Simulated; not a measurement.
## V_N (site 1) (+1) in a 126-atom cell of Si3N4 (P6_3/m)

Wanted: the geometry of V_N (site 1) at charge +1 in Si3N4 (P6_3/m), and the states that it brings. We take a cell of 126 host atoms with 1 N taken out.

Method: plane-wave PAW DFT, PBEsol; relaxation and single points of a defect supercell at fixed charge in a uniform background.

## (1) Set-up

The cell holds 125 atoms: 54 Si and 71 N. Its edges and angles: a = 13.206 Å, b = 13.206 Å, c = 8.731 Å, α = 90.0°, β = 90.0°, γ = 120.0°. It derives from Si3N4 (space group P6_3/m). Nearest the centre at fractional (0.576, 0.453, 0.583): Si100 at 1.74 Å, Si59 at 1.74 Å, Si56 at 1.74 Å, N62 at 2.78 Å, N122 at 2.82 Å, N81 at 2.82 Å, N115 at 2.82 Å, N74 at 2.82 Å. The cell carries charge +1.

The host's dielectric constants go in as inputs: (4.29, 4.29, 4.37) for the electrons alone, (8.29, 8.29, 8.25) with the ions, from a response run on this crystal (DFPT, PBEsol) at that run's own cell.

The cell's shortest repeat is 8.7 Å.

## (2) Relaxing the atoms, PBEsol

Each atom starts 0.05 Å or so off its site in a random direction: a symmetric start keeps its symmetry, and would miss off-centre moves and Jahn–Teller distortions. Forces are taken at one point at (¼, ¼, ¼). The cell holds 1 electron fewer than the neutral one, with a uniform background that keeps it neutral on the whole.

The input, qp1.relax/input.yaml:

```yaml
crystal:
  lattice:
    - [11.43668588, 6.60297367, 0.0]
    - [-11.43668588, 6.60297367, 0.0]
    - [0.0, 0.0, 8.73076733]
  atoms:
    - { symbol: Si, position: [0.01950046, 0.80655545, 0.25] }
    - { symbol: Si, position: [0.3528338, 0.47322211, 0.25] }
    - { symbol: Si, position: [0.68616713, 0.13988878, 0.25] }
    - { symbol: Si, position: [0.21294502, 0.01950046, 0.08333333] }
    - { symbol: Si, position: [0.54627835, 0.68616713, 0.08333333] }
    - { symbol: Si, position: [0.87961168, 0.3528338, 0.08333333] }
    - { symbol: Si, position: [0.13988878, 0.45372165, 0.08333333] }
    - { symbol: Si, position: [0.47322211, 0.12038832, 0.08333333] }
    - { symbol: Si, position: [0.80655545, 0.78705498, 0.08333333] }
    - { symbol: Si, position: [0.19344455, 0.21294502, 0.25] }
    - { symbol: Si, position: [0.52677789, 0.87961168, 0.25] }
    - { symbol: Si, position: [0.86011122, 0.54627835, 0.25] }
    - { symbol: Si, position: [0.12038832, 0.6471662, 0.25] }
    - { symbol: Si, position: [0.45372165, 0.31383287, 0.25] }
    - { symbol: Si, position: [0.78705498, 0.98049954, 0.25] }
    - { symbol: Si, position: [0.31383287, 0.86011122, 0.08333333] }
    - { symbol: Si, position: [0.6471662, 0.52677789, 0.08333333] }
    - { symbol: Si, position: [0.98049954, 0.19344455, 0.08333333] }
    - { symbol: "N", position: [0.0, 0.66666667, 0.25] }
    - { symbol: "N", position: [0.33333333, 0.33333333, 0.25] }
    - { symbol: "N", position: [0.66666667, 0.0, 0.25] }
    - { symbol: "N", position: [0.0, 0.33333333, 0.08333333] }
    - { symbol: "N", position: [0.33333333, 0.0, 0.08333333] }
    - { symbol: "N", position: [0.66666667, 0.66666667, 0.08333333] }
    - { symbol: "N", position: [0.21345843, 0.45653274, 0.25] }
    - { symbol: "N", position: [0.54679176, 0.12319941, 0.25] }
    - { symbol: "N", position: [0.8801251, 0.78986608, 0.25] }
    - { symbol: "N", position: [0.09025902, 0.8801251, 0.08333333] }
    - { symbol: "N", position: [0.42359235, 0.54679176, 0.08333333] }
    - { symbol: "N", position: [0.75692569, 0.21345843, 0.08333333] }
    - { symbol: "N", position: [0.12319941, 0.57640765, 0.08333333] }
    - { symbol: "N", position: [0.45653274, 0.24307431, 0.08333333] }
    - { symbol: "N", position: [0.78986608, 0.90974098, 0.08333333] }
    - { symbol: "N", position: [0.21013392, 0.09025902, 0.25] }
    - { symbol: "N", position: [0.54346726, 0.75692569, 0.25] }
    - { symbol: "N", position: [0.87680059, 0.42359235, 0.25] }
    - { symbol: "N", position: [0.1198749, 0.21013392, 0.08333333] }
    - { symbol: "N", position: [0.45320824, 0.87680059, 0.08333333] }
    - { symbol: "N", position: [0.78654157, 0.54346726, 0.08333333] }
    - { symbol: "N", position: [0.24307431, 0.78654157, 0.25] }
    - { symbol: "N", position: [0.57640765, 0.45320824, 0.25] }
    - { symbol: "N", position: [0.90974098, 0.1198749, 0.25] }
    - { symbol: Si, position: [0.01950046, 0.80655545, 0.58333333] }
    - { symbol: Si, position: [0.3528338, 0.47322211, 0.58333333] }
    - { symbol: Si, position: [0.68616713, 0.13988878, 0.58333333] }
    - { symbol: Si, position: [0.21294502, 0.01950046, 0.41666667] }
    - { symbol: Si, position: [0.54627835, 0.68616713, 0.41666667] }
    - { symbol: Si, position: [0.87961168, 0.3528338, 0.41666667] }
    - { symbol: Si, position: [0.13988878, 0.45372165, 0.41666667] }
    - { symbol: Si, position: [0.47322211, 0.12038832, 0.41666667] }
    - { symbol: Si, position: [0.80655545, 0.78705498, 0.41666667] }
    - { symbol: Si, position: [0.19344455, 0.21294502, 0.58333333] }
    - { symbol: Si, position: [0.52677789, 0.87961168, 0.58333333] }
    - { symbol: Si, position: [0.86011122, 0.54627835, 0.58333333] }
    - { symbol: Si, position: [0.12038832, 0.6471662, 0.58333333] }
    - { symbol: Si, position: [0.45372165, 0.31383287, 0.58333333] }
    - { symbol: Si, position: [0.78705498, 0.98049954, 0.58333333] }
    - { symbol: Si, position: [0.31383287, 0.86011122, 0.41666667] }
    - { symbol: Si, position: [0.6471662, 0.52677789, 0.41666667] }
    - { symbol: Si, position: [0.98049954, 0.19344455, 0.41666667] }
    - { symbol: "N", position: [0.0, 0.66666667, 0.58333333] }
    - { symbol: "N", position: [0.33333333, 0.33333333, 0.58333333] }
    - { symbol: "N", position: [0.66666667, 0.0, 0.58333333] }
    - { symbol: "N", position: [0.0, 0.33333333, 0.41666667] }
    - { symbol: "N", position: [0.33333333, 0.0, 0.41666667] }
    - { symbol: "N", position: [0.66666667, 0.66666667, 0.41666667] }
    - { symbol: "N", position: [0.21345843, 0.45653274, 0.58333333] }
    - { symbol: "N", position: [0.54679176, 0.12319941, 0.58333333] }
    - { symbol: "N", position: [0.8801251, 0.78986608, 0.58333333] }
    - { symbol: "N", position: [0.09025902, 0.8801251, 0.41666667] }
    - { symbol: "N", position: [0.42359235, 0.54679176, 0.41666667] }
    - { symbol: "N", position: [0.75692569, 0.21345843, 0.41666667] }
    - { symbol: "N", position: [0.12319941, 0.57640765, 0.41666667] }
    - { symbol: "N", position: [0.45653274, 0.24307431, 0.41666667] }
    - { symbol: "N", position: [0.78986608, 0.90974098, 0.41666667] }
    - { symbol: "N", position: [0.21013392, 0.09025902, 0.58333333] }
    - { symbol: "N", position: [0.54346726, 0.75692569, 0.58333333] }
    - { symbol: "N", position: [0.87680059, 0.42359235, 0.58333333] }
    - { symbol: "N", position: [0.1198749, 0.21013392, 0.41666667] }
    - { symbol: "N", position: [0.45320824, 0.87680059, 0.41666667] }
    - { symbol: "N", position: [0.78654157, 0.54346726, 0.41666667] }
    - { symbol: "N", position: [0.24307431, 0.78654157, 0.58333333] }
    - { symbol: "N", position: [0.90974098, 0.1198749, 0.58333333] }
    - { symbol: Si, position: [0.01950046, 0.80655545, 0.91666667] }
    - { symbol: Si, position: [0.3528338, 0.47322211, 0.91666667] }
    - { symbol: Si, position: [0.68616713, 0.13988878, 0.91666667] }
    - { symbol: Si, position: [0.21294502, 0.01950046, 0.75] }
    - { symbol: Si, position: [0.54627835, 0.68616713, 0.75] }
    - { symbol: Si, position: [0.87961168, 0.3528338, 0.75] }
    - { symbol: Si, position: [0.13988878, 0.45372165, 0.75] }
    - { symbol: Si, position: [0.47322211, 0.12038832, 0.75] }
    - { symbol: Si, position: [0.80655545, 0.78705498, 0.75] }
    - { symbol: Si, position: [0.19344455, 0.21294502, 0.91666667] }
    - { symbol: Si, position: [0.52677789, 0.87961168, 0.91666667] }
    - { symbol: Si, position: [0.86011122, 0.54627835, 0.91666667] }
    - { symbol: Si, position: [0.12038832, 0.6471662, 0.91666667] }
    - { symbol: Si, position: [0.45372165, 0.31383287, 0.91666667] }
    - { symbol: Si, position: [0.78705498, 0.98049954, 0.91666667] }
    - { symbol: Si, position: [0.31383287, 0.86011122, 0.75] }
    - { symbol: Si, position: [0.6471662, 0.52677789, 0.75] }
    - { symbol: Si, position: [0.98049954, 0.19344455, 0.75] }
    - { symbol: "N", position: [0.0, 0.66666667, 0.91666667] }
    - { symbol: "N", position: [0.33333333, 0.33333333, 0.91666667] }
    - { symbol: "N", position: [0.66666667, 0.0, 0.91666667] }
    - { symbol: "N", position: [0.0, 0.33333333, 0.75] }
    - { symbol: "N", position: [0.33333333, 0.0, 0.75] }
    - { symbol: "N", position: [0.66666667, 0.66666667, 0.75] }
    - { symbol: "N", position: [0.21345843, 0.45653274, 0.91666667] }
    - { symbol: "N", position: [0.54679176, 0.12319941, 0.91666667] }
    - { symbol: "N", position: [0.8801251, 0.78986608, 0.91666667] }
    - { symbol: "N", position: [0.09025902, 0.8801251, 0.75] }
    - { symbol: "N", position: [0.42359235, 0.54679176, 0.75] }
    - { symbol: "N", position: [0.75692569, 0.21345843, 0.75] }
    - { symbol: "N", position: [0.12319941, 0.57640765, 0.75] }
    - { symbol: "N", position: [0.45653274, 0.24307431, 0.75] }
    - { symbol: "N", position: [0.78986608, 0.90974098, 0.75] }
    - { symbol: "N", position: [0.21013392, 0.09025902, 0.91666667] }
    - { symbol: "N", position: [0.54346726, 0.75692569, 0.91666667] }
    - { symbol: "N", position: [0.87680059, 0.42359235, 0.91666667] }
    - { symbol: "N", position: [0.1198749, 0.21013392, 0.75] }
    - { symbol: "N", position: [0.45320824, 0.87680059, 0.75] }
    - { symbol: "N", position: [0.78654157, 0.54346726, 0.75] }
    - { symbol: "N", position: [0.24307431, 0.78654157, 0.91666667] }
    - { symbol: "N", position: [0.57640765, 0.45320824, 0.91666667] }
    - { symbol: "N", position: [0.90974098, 0.1198749, 0.91666667] }
  host:
    repeats: [1, 1, 3]
    atoms:
      - { symbol: Si, position: [0.01950046, 0.80655545, 0.75] }
      - { symbol: Si, position: [0.3528338, 0.47322211, 0.75] }
      # ... 40 more atoms of the perfect host
total_charge: 1
basis:
  ecutwfc: 420
  xc_grid: 2
hamiltonian:
  xc: pbesol
  pseudopotentials: { kind: paw, paw: { folder: soft_1 }, xc_functional: pbe }
kpoints:
  mp_grid: { grid: [1, 1, 1], shift: [0.25, 0.25, 0.25] }
scf:
  occupations: { method: fixed }
  max_iter: 80
output:
  forces: true
  charged_corrections:
    epsilon: [4.29, 4.29, 4.37]
    static_epsilon: [8.29, 8.29, 8.25]
    defect_position: [0.576408, 0.453208, 0.583333]
relax:
  f_tol: 0.02
  max_steps: 80
  random_displacement: { amplitude: 0.05, seed: 1796 }
checkpoint:
  write: "../qp1.relax.run"
  compress: false
  write_wavefunctions: true
  write_every: 100000
```

Command:

```bash
$ dft run input.yaml --threads 8 --pin off --max-ram 22609MiB --backend cpu --events-out ev --progress --plain --runs-dir out
```

Numbers of over 12 decimals in the logs are rounded to 6 here.

Log:

```text
[... repeated set-up lines and file paths are left out, and long positions are rounded to six places ...]
Engine: dft, aarch64-unknown-linux-gnu
Pseudopotentials: kind: paw
Pseudopotential: Si, paw, valence charge 4, recommended cutoff 420 eV (normal), soft_1/Si.paw
Pseudopotential: N, paw, valence charge 5, recommended cutoff 420 eV (normal), soft_1/N.paw
Functional definition: PBEsol
  exchange = pbesol_x
  correlation = pbesol_c
Crystal: 125 atoms, lattice volume = 1318.628 Å³
Basis set: ecut = 420 eV, 25805 PW (Γ), exchange–correlation on 180×180×120 points (8 copies of the dense FFT grid, shifted against one another)
Bands: 410, of which v1, the nominal top of the filled ones, is band 285 counted from 1 (284 counted from 0)
Symmetry: 1 space group operations
k-points: 1
Non-local potential: Si, projectors of the file, l = 0: 2, l = 1: 2, l = 2: 1
Non-local potential: N, projectors of the file, l = 0: 2, l = 1: 2, l = 2: 1
PAW form: soft (Blöchl's): semilocal exchange-correlation on the pseudo side does not see the compensation charge
PAW frozen core: Si, regenerated for the run's functional, and the local potential with it (the file was generated under x = pbe(κ = 0.804, μ = 0.219515), c = pbe(β = 0.066725))
PAW frozen core: N, regenerated for the run's functional, and the local potential with it (the file was generated under x = pbe(κ = 0.804, μ = 0.219515), c = pbe(β = 0.066725))
PAW one-centre angular grid: Si, 110 points (default); XC on 64 Gauss nodes
PAW one-centre angular grid: N, 110 points (default); XC on 64 Gauss nodes
Initial density: superposition of atomic densities (chi_scale 0.1, normalization cell, long waves kept (reshape's long-wave potential 0.17 eV rms))
Initial wavefunctions: pseudopotential atomic-orbital guess
Functional: x = pbesol(κ = 0.804, μ = 0.123457), c = pbesol(β = 0.046)
SCF iter   1: F=—  HF=-60683.565325 eV  |F-HF|=—  |Δ(HF+E_count)|=         —  Δρ=1.49e-1  dr2=3.10e2  ethr=3.10e-3  ⟨swp⟩=6.0  Hψ=1629  notcnv=0  defer=123
preconditioner: auto → Resta (q_TF=auto, 2.372 Å⁻¹)  ε∞=3.5  [insulator: Δε(μ)=3.821 eV  Ē_g=15.306 eV  n_scr=282 (ndim 8)  ℏωp=24.4 eV  f_vac=0.009  ε∞_Penn≈3.5]
SCF iter   2: F=—  HF=-60589.316302 eV  |F-HF|=—  |Δ(HF+E_count)|=    9.42e1  Δρ=4.84e-2  dr2=1.75e1  ethr=3.10e-3  ⟨swp⟩=4.0  Hψ=927  notcnv=0  defer=123
SCF iter   3: F=—  HF=-60586.045531 eV  |F-HF|=—  |Δ(HF+E_count)|=    3.27e0  Δρ=2.39e-2  dr2=4.18e0  ethr=3.08e-3  ⟨swp⟩=1.0  Hψ=291  notcnv=0  defer=123
SCF iter   4: F=—  HF=-60585.417967 eV  |F-HF|=—  |Δ(HF+E_count)|=   6.28e-1  Δρ=2.65e-3  dr2=9.68e-2  ethr=7.33e-4  ⟨swp⟩=3.0  Hψ=577  notcnv=0  defer=123
SCF iter   5: F=—  HF=-60585.439985 eV  |F-HF|=—  |Δ(HF+E_count)|=   2.20e-2  Δρ=1.42e-3  dr2=3.00e-2  ethr=1.70e-5  ⟨swp⟩=3.0  Hψ=580  notcnv=0  defer=123
SCF iter   6: F=—  HF=-60585.449295 eV  |F-HF|=—  |Δ(HF+E_count)|=   9.31e-3  Δρ=3.67e-4  dr2=2.38e-3  ethr=5.27e-6  ⟨swp⟩=3.0  Hψ=571  notcnv=0  defer=123
SCF iter   7: F=—  HF=-60585.450798 eV  |F-HF|=—  |Δ(HF+E_count)|=   1.50e-3  Δρ=1.83e-4  dr2=5.63e-4  ethr=4.18e-7  ⟨swp⟩=2.0  Hψ=654  notcnv=0  defer=123
SCF iter   8: F=—  HF=-60585.451224 eV  |F-HF|=—  |Δ(HF+E_count)|=   4.26e-4  Δρ=8.79e-5  dr2=1.19e-4  ethr=9.88e-8  ⟨swp⟩=2.0  Hψ=576  notcnv=0  defer=123
SCF iter   9: F=-60585.451308 eV  HF=-60585.451300 eV  |F-HF|=7.73e-6  |Δ(HF+E_count)|=   7.57e-5  Δρ=1.89e-5  dr2=6.20e-6  ethr=1.75e-9  ⟨swp⟩=3.0  Hψ=1522  notcnv=0
SCF 1 converged in 9 iterations: F = -60585.451308 eV  dr2 = 6.20e-6
  greatest PAW one-centre occupation: 0.796 electrons in one spin orbital (limit 2), on the N atom at site 67 (counted from 0), in its partial waves of l = 0
relax step   1: F+E_penalty+E_count = -60585.45130779 eV  Δ(F+E_penalty+E_count) = +0.000e0 eV  max|allowed force component| = 2.900e0 eV/Å  Δτ_max = 0.0000 Å  (9 SCF iters, dr2 threshold 1.00e-5 eV, accepted)
[... the SCF cycles and remarks between the steps are left out from here to the last step ...]
relax step   2: F+E_penalty+E_count = -60588.57249140 eV  Δ(F+E_penalty+E_count) = -3.121e0 eV  max|allowed force component| = 1.717e0 eV/Å  Δτ_max = 0.0528 Å  (5 SCF iters, dr2 threshold 1.00e-4 eV, accepted)
relax step   3: F+E_penalty+E_count = -60590.34731840 eV  Δ(F+E_penalty+E_count) = -1.775e0 eV  max|allowed force component| = 1.707e-1 eV/Å  Δτ_max = 0.0579 Å  (5 SCF iters, dr2 threshold 1.00e-4 eV, accepted)
relax step   4: F+E_penalty+E_count = -60590.35259844 eV  Δ(F+E_penalty+E_count) = -5.280e-3 eV  max|allowed force component| = 7.207e-2 eV/Å  Δτ_max = 0.0124 Å  (5 SCF iters, dr2 threshold 1.82e-6 eV, accepted)
relax step   5: F+E_penalty+E_count = -60590.35335391 eV  Δ(F+E_penalty+E_count) = -7.555e-4 eV  max|allowed force component| = 6.216e-2 eV/Å  Δτ_max = 0.0157 Å  (6 SCF iters, accepted)
relax step   6: F+E_penalty+E_count = -60590.35364910 eV  Δ(F+E_penalty+E_count) = -2.952e-4 eV  max|allowed force component| = 4.464e-2 eV/Å  Δτ_max = 0.0057 Å  (5 SCF iters, dr2 threshold 6.89e-7 eV, accepted)
relax step   7: F+E_penalty+E_count = -60590.35391624 eV  Δ(F+E_penalty+E_count) = -2.671e-4 eV  max|allowed force component| = 6.359e-3 eV/Å  Δτ_max = 0.0090 Å  (4 SCF iters, dr2 threshold 1.03e-6 eV, accepted)
iter 1 solved again at ethr=1.56e-10 eV; its pass at ethr=3.10e-3 eV (dr2=8.87e-7 eV) is discarded
SCF iter   1: F=—  HF=-60590.354201 eV  |F-HF|=—  |Δ(HF+E_count)|=         —  Δρ=8.26e-6  dr2=8.87e-7  ethr=1.56e-10  ⟨swp⟩=1.0  Hψ=915  notcnv=0  defer=119
SCF iter   2: F=—  HF=-60590.353916 eV  |F-HF|=—  |Δ(HF+E_count)|=   2.85e-4  Δρ=4.38e-6  dr2=2.97e-7  ethr=1.56e-10  ⟨swp⟩=2.0  Hψ=576  notcnv=0  defer=119
SCF iter   3: F=-60590.353916 eV  HF=-60590.353916 eV  |F-HF|=1.23e-8  |Δ(HF+E_count)|=   4.10e-8  Δρ=2.12e-6  dr2=6.48e-8  ethr=1.75e-11  ⟨swp⟩=4.0  Hψ=1197  notcnv=0
SCF 8 converged in 3 iterations: F = -60590.353916 eV  dr2 = 6.48e-8
relax step   8: F+E_penalty+E_count = -60590.35391643 eV  Δ(F+E_penalty+E_count) = -1.896e-7 eV  max|allowed force component| = 6.493e-3 eV/Å  Δτ_max = 0.0000 Å  (3 SCF iters, accepted)
NSCF: frozen V_eff on 1 k-points
the band table was solved once a step of the walk had ended and its energy, with any forces and stress, was formed, with the checks that follow a solve (2189 applications of the Hamiltonian). They found nothing against the state; [...]
SCF converged after 3 iterations
Free energy (F): -60590.353916 eV
Harris-Foulkes:  -60590.353916 eV  (|F-HF|=1.23e-8)
Internal energy: -60590.353916 eV  (E = F + TS)
E sigma→0 (E₀):  -60590.353916 eV
Fermi energy:    7.840774 eV
--- Per-component energies (eV) ---
  E_band       = 445.655867
  E_kinetic    = 11791.159891
  E_local      = -18285.164729  (includes V_loc(G=0)·N_el)
  E_nonlocal   = 3632.686461
  E_hartree    = 6459.542354
  E_xc         = -7299.936513
  E_vxc        = -8037.102720  (∫ρ·V_xc dr)
  E_paw        = -35669.208032  (= ΣΔE_a)
  E_vpaw       = -1575.063362  (= ΣTr[D̂ρ^β])
  E_aug_tail   = 0.063570  (compensation charges beyond the density's cutoff)
  E_ewald      = -21223.196213
  E_core_change = 3.699294  (= ΣΔE_core)
  E_smearing   = -0.000000  (= −TS)
  E_closure    = -0.000000  (closes the sum)
  E_deformation_potential = 16.194943  (in the stress; not in F)
  Σ components = -60590.353916   (vs F -60590.353916, Δ=0.00e0)
--- Forces (eV/Å), atoms counted from 1 ---
  atom   1  Si     0.00049009    -0.00219152    -0.00011124
  atom   2  Si     0.00002044     0.00321928     0.00133216
  [... 53 atoms left out ...]
  atom  56  Si     0.00462986     0.00177984    -0.00067927
  [... 2 atoms left out ...]
  atom  59  Si    -0.00248456     0.00164433     0.00262487
  [... 2 atoms left out ...]
  atom  62  N      0.00071916     0.00147692     0.00032313
  [... 3 atoms left out ...]
  atom  66  N     -0.00357793     0.00040616    -0.00247338
  [... 7 atoms left out ...]
  atom  74  N     -0.00126237    -0.00217506    -0.00272034
  [... 6 atoms left out ...]
  atom  81  N      0.00152943     0.00013866    -0.00266539
  [... 18 atoms left out ...]
  atom 100  Si    -0.00224941     0.00307526    -0.00168800
  [... 6 atoms left out ...]
  atom 107  N     -0.00315324    -0.00002531     0.00249466
  [... 7 atoms left out ...]
  atom 115  N     -0.00143368    -0.00255290     0.00349437
  [... 6 atoms left out ...]
  atom 122  N      0.00140876     0.00029219     0.00269206
  [... 3 atoms left out ...]
  max |Σ_I F_I| component: 1.16e-4 eV/Å
--- Charged-cell corrections in eV (Makov–Payne, q = +1.000 e, ε = [8.290, 8.290, 8.250]) ---
  F (periodic)     = -60590.353916  (uncorrected; the corrections below are reported, never added to it)
  E_corr1          = +0.218289  (monopole, q²α_M/2ε̄L, of the cell on which ε is isotropic)
  F Makov-Payne    = -60590.135627  (F + E_corr1; no measured alignment; for a localised charge, not one spread in a band: unchecked)
  no potential alignment in this run, which stands beside a crystal: run the host's input off dft write-host-input, and read the two finished runs by dft place-levels (neither reads a slab, a wire or a sheet, whose cell leaves a vacuum)
--- Band table (eV) ---
  k-point 0: bands = ["-9.8694", "-9.7143", "-9.6695", "-9.2448", [... 402 left out ...] "17.0588", "17.0838", "17.1093", "17.1146"]
--- Relaxed structure (8 steps of the walk, 8 accepted, 0 SCFs on fresh bases) ---
  F+E_penalty+E_count = -60590.35391643 eV   max|allowed force component| = 6.493e-3 eV/Å
  atoms:
    - { symbol: Si, position: [0.018956, 0.806599, 0.250511] }
    - { symbol: Si, position: [0.352857, 0.473225, 0.250170] }
    [... 53 atoms left out ...]
    - { symbol: Si, position: [0.447683, 0.307668, 0.583727] }
    [... 2 atoms left out ...]
    - { symbol: Si, position: [0.646624, 0.527344, 0.418593] }
    [... 2 atoms left out ...]
    - { symbol: N, position: [0.335238, 0.336065, 0.583709] }
    [... 3 atoms left out ...]
    - { symbol: N, position: [0.665605, 0.666148, 0.419298] }
    [... 7 atoms left out ...]
    - { symbol: N, position: [0.461091, 0.246175, 0.417979] }
    [... 6 atoms left out ...]
    - { symbol: N, position: [0.783492, 0.539905, 0.419335] }
    [... 18 atoms left out ...]
    - { symbol: Si, position: [0.646593, 0.527323, 0.748776] }
    [... 6 atoms left out ...]
    - { symbol: N, position: [0.665600, 0.666149, 0.748033] }
    [... 7 atoms left out ...]
    - { symbol: N, position: [0.461157, 0.246206, 0.749454] }
    [... 6 atoms left out ...]
    - { symbol: N, position: [0.783507, 0.539964, 0.748093] }
    [... 3 atoms left out ...]
```

Elapsed: 1.9 min, on 8 threads of Arm Neoverse V2, shared host; peak memory 3.1 GiB; 14 min of CPU time.

(Continued in part 2 of 2.)

[Logs are printed without paths, hosts, clocks, repeated set-up lines and the standing remarks that a program may print on its own settings, such as how far it seeks lower states.]

[Hosts, paths, dates, database ids (printed as entryN), source tags and the programs' standing remarks are cut or masked in the printed files.]

[A defect's name tells the site on which it was built; relaxed atoms can leave that site.]

[For some hosts the program warned that the k-mesh of the response run may be too coarse for force constants and the static dielectric constant; such warnings are not shown here.]
